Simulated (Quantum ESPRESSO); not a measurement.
# NaCl: electronic free energy of the static lattice less the lowest against volume, fitted and tested on a withheld row

The database entry behind the starting cell differs from later determinations by our own check (an axis about 0.4 % short against later determinations), so it need not match the best structure at ambient conditions.

System: NaCl, 1 Na and 1 Cl in the cell, space group Fm-3m. From the study “NaCl (Fm-3m): the optical phonon under strain”.

Method: DFT LDA, scalar-relativistic, plane waves, PseudoDojo norm-conserving pseudopotentials (Quantum ESPRESSO 7.5). Settings shared by all rows: cutoff 97 Ry, 8×8×8 k-mesh, fixed occupations, SCF threshold 1.00e-12 Ry.

Each row is one run; the cell is scaled evenly and the fractional positions agree within 0.0002.

The table, with one value held back (times on 4 MPI ranks of Arm Neoverse V2, shared host):

| volume (Å³/atom) | electronic free energy of the static lattice less the lowest (meV/atom) | time |
| --- | --- | --- |
| 19.187 | 8.330 | 6.1 s |
| 19.8 | 1.973 | 6.5 s |
| 20.412 | 0.000 | 6.3 s |
| 21.024 | ? | 7.2 s |
| 21.637 | 6.540 | 6.7 s |

**Question.** Fit the rows given and predict the electronic free energy of the static lattice less the lowest at volume = 21.024 Å³/atom.

**Law.** Energy against volume follows the Birch–Murnaghan form, which is a polynomial in the Eulerian strain: second order (which fixes B′ at 4), a parabola in t = (V/20.412)^(−2/3) − 1. In symbols, E = c0 + c1 t + c2 t², with electronic free energy of the static lattice less the lowest in meV/atom.

**Fit.** Least squares on 4 rows gives c0 = -0.018071, c1 = 3.65009 and c2 = 4613.62.

| volume (Å³/atom) | t | computed | fit | computed − fit |
| --- | --- | --- | --- | --- |
| 19.187 | 0.042123 | 8.330 | 8.3219 | 0.0081 |
| 19.8 | 0.020501 | 1.973 | 1.9959 | -0.0229 |
| 20.412 | 0 | 0.000 | -0.0181 | 0.0181 |
| 21.637 | -0.038109 | 6.540 | 6.5433 | -0.0033 |

The slope vanishes at t = -3.96e-4, so the minimum lies at V = 20.412 × (1 + t)^(−3/2) = 20.42 Å³/atom. There B = V d²E/dV² = (4/9)(1 + t)² (d²E/dt²) / V = 32.1 GPa.

**Prediction.** At volume = 21.024 Å³/atom, t = -0.019502, so the law predicts 1.6654 meV/atom. The computed value is 1.717 meV/atom, 0.0516 above the prediction. The row lies between fitted rows, so this is an interpolation.

[Hosts, paths, dates, database ids (printed as entryN), source tags and the programs' standing remarks are cut or masked in the printed files.]
